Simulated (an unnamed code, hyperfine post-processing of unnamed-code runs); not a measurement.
# LiMnVO4: paramagnetic NMR shifts, part 2 of 2

Wanted: contact shifts and dipolar anisotropies of 7Li, 17O and 51V in paramagnetic LiMnVO4 at 320 K.

DFT, PBEsol+U, plane-wave PAW, default files, collinear spin, scalar-relativistic.

So far. Step 2 (Saturated spin state): Spin density in the ac plane of the conventional cell at fractional y = 0.250, with atoms of V and O and Li within 0.2 Å of it.

## Step 3: One ion reversed at a time (continued)

The parallel state has -18408.2713 eV at zero smearing. Each flip reverses one ion with all its periodic images. It gives an energy and, by half the change of the contact field, the share of that set of ions in each shift at 320 K (ppm; atoms of one site can get unlike shares):

```
atom reversed  energy (eV)  change (meV)    Li   O(1)        O(2)     V
          Mn1  -18408.3148         -43.6  -105  12200  94 / 12900  3500
```

In mean-field theory Θ = ΔE (S + 1) / (6 S k_B): Θ = -118 K. Couplings between an ion and its own images are missing, but in this cell they lie beyond the nearest magnetic neighbours. Θ = 0 is used for the shifts.

## Step 4: Other levels of theory

Spin transfer to the ligands hangs on how far the functional delocalises the open shell, so other levels show how much the fields depend on it.

Contact fields (T) with all moments parallel; times on 4 threads of Arm Neoverse V1, shared host. PBE0 ran on a 4×4×4 mesh, against 5×5×5 for the first row. Each level takes the cutoff that its files ask for.

```
              level  moment (μB)     time       Li  O(1)  O(2)     V
PBEsol +U Mn 3.9 eV        10.00     18 s  -0.0429  4.99  2.65  1.43
  r2SCAN +U Mn 1 eV        10.00     39 s  -0.0773  6.47  3.45  1.58
  PBEsol +U Mn 3 eV        10.00     15 s  -0.0445  5.22  2.78  1.54
               PBE0        10.00  2.4 min  -0.0666  5.83  3.10  1.72
```

## Step 5: Scaling to the paramagnet

The shift is δ = B · g μB (S + 1) / (3 k_B (T − Θ)) with g = 2; at 320 K and Θ = 0 K one tesla gives 4898 ppm. The anisotropy is a sum over point dipoles on the Mn ions, scaled alike; on atoms bound to Mn, spin in their own p shell adds an anisotropy that this leaves out.

```
site  nucleus  δ_iso (ppm)  with the calculated Θ  reduced anisotropy (ppm)  asymmetry
  Li      7Li         -210                   -153                      3370       0.68
O(1)      17O        24500                  17900                     -4010       0.03
O(2)      17O        13000                   9490                      3970       0.07
   V      51V         7000                   5120                       991       0.91
```

The reduced anisotropy is δ_zz − δ_iso, with zz the principal value farthest from δ_iso. The Weiss constant adds its own doubt: exchange couplings from semilocal functionals with a U can miss even their sign, and a Θ lower by 100 K would lower every shift by 24 %.

7Li MAS at 4.7 T (77.8 MHz), 30 kHz, 320 K; contact and dipolar shift alone, no orbital or quadrupolar part; lines under 1.5 % of the strongest are left out. NMR lines, with heights relative to the strongest:

```
position (ppm)      label  intensity
       -3681.5      Li -9        2.4
       -3295.8      Li -8        7.8
       -2910.1      Li -7         21
       -2524.3      Li -6         45
       -2138.6      Li -5         71
       -1752.9      Li -4         67
       -1367.2      Li -3         70
        -981.5      Li -2         92
        -595.8      Li -1        100
        -210.0  Li centre         85
         175.7      Li +1         55
         561.4      Li +2         57
         947.1      Li +3         50
        1332.8      Li +4         40
        1718.6      Li +5         50
        2104.3      Li +6         54
        2490.0      Li +7         39
        2875.7      Li +8         22
        3261.4      Li +9        9.4
        3647.2     Li +10        3.4
```

## Step 6: A run that failed

One trial run was spoilt on purpose (no occupation method).

The input, input.yaml:

```yaml
crystal:
  lattice:
    - [-2.9951911881, 3.0874304392, 4.1993695001]
    - [2.9951911881, -3.0874304392, 4.1993695001]
    - [2.9951911881, 3.0874304392, -4.1993695001]
  atoms:
    - { symbol: Mn, position: [0.0, 0.5, 0.5], spin: 5.0 }
    - { symbol: Mn, position: [0.5, 0.5, 0.0], spin: 5.0 }
    - { symbol: V, position: [0.1283162903, 0.8783162903, 0.25] }
    - { symbol: V, position: [0.8716837097, 0.1216837097, 0.75] }
    - { symbol: O, position: [0.2481510939, 0.2398613355, 0.4917102416] }
    - { symbol: O, position: [0.7642029201, 0.2399035597, 0.5242993604] }
    - { symbol: O, position: [0.7843958007, 0.7600964403, 0.0242993604] }
    - { symbol: O, position: [0.2481510939, 0.7564408523, 0.0082897584] }
    - { symbol: O, position: [0.7518489061, 0.2435591477, 0.9917102416] }
    - { symbol: O, position: [0.2156041993, 0.2399035597, 0.9757006396] }
    - { symbol: O, position: [0.2357970799, 0.7600964403, 0.4757006396] }
    - { symbol: O, position: [0.7518489061, 0.7601386645, 0.5082897584] }
    - { symbol: Li, position: [0.5, 0.0, 0.0] }
    - { symbol: Li, position: [0.5, 0.5, 0.5] }
magnetization:
  spin_polarized: true
kpoints:
  mp_grid: { grid: [5, 5, 5] }
scf:
  lower_state_search: "off"
  max_iter: 100
hamiltonian:
  xc: pbesol
  hubbard: [{ species: Mn, l: d, u_eff: 3.9 }]
output:
  efg:
    contact_densities: true
    quadrupole_moments_barn: { Mn: 0.33, V: -0.052, O: -0.02558, Li: -0.0401 }
  forces: true
```

Command:

```
> dft run input.yaml --threads 4 --pin off --max-ram 8192MiB --backend cpu --events-out ev --progress --plain --runs-dir out
```

What it wrote:

```text
Error: YAML parse error: `scf.occupations.method` is required: fixed only where the cell keeps a band gap throughout the run, explicit beside scf.occupations.values (under evaluate: without them), else a smearing such as fermi_dirac (scf.occupations.width is optional; its entry in the input reference gives the default)
```

It took 0.03 s on 4 threads of Arm Neoverse V1, shared host; peak memory 0.023 GiB.

The program refused it. It gives no fields.

## Step 7: Summary of results

```yaml
spin_of_mn: 2.50
weiss_constant_mean_field_rough_not_used: -118 K
7li_contact_shift_at_320_k_theta_0_k: -210 ppm
17o_contact_shift_at_320_k_theta_0_k: 24500, 13000 ppm
51v_contact_shift_at_320_k_theta_0_k: 7000 ppm
```

In words: At 320 K the Mn moments shift 7Li on Li by -210 ppm, 17O on O(1) by 24500 ppm, 17O on O(2) by 13000 ppm and 51V on V by 7000 ppm, scaled with a pure Curie law. No measured Weiss constant is at hand, and the one from single flips is too rough to scale with, so the shifts are given for a pure Curie law; each 30 K of Θ would move them by about 9 %. The calculated Θ of -118 K would multiply them by 0.73. Over the levels shown that keep the moment, the field at Li runs from -0.0773 T (r2SCAN +U Mn 1 eV) to -0.0429 T (PBEsol +U Mn 3.9 eV). The shift of Li is negative: the spin density at the nucleus is opposite to the Mn moments, the mark of spin polarisation outweighing delocalisation. All this holds only well above the ordering temperature and the strongest exchange, neither of which is computed. The orbital (chemical) shift and the pseudocontact shift from g anisotropy are not included. For anions bound to the magnetic ion the point-dipole anisotropy lacks the spin in their own p orbitals, and their lines are broad and relax fast. The dipole sum is for a spherical crystallite; bulk susceptibility, which broadens real lines, and quadrupolar couplings are left out.

[Logs are printed without paths, hosts, clocks, repeated set-up lines and the standing remarks that a program may print on its own settings, such as how far it seeks lower states.]

[Hosts, paths, dates, database ids (printed as entryN), source tags and the programs' standing remarks are cut or masked in the printed files.]
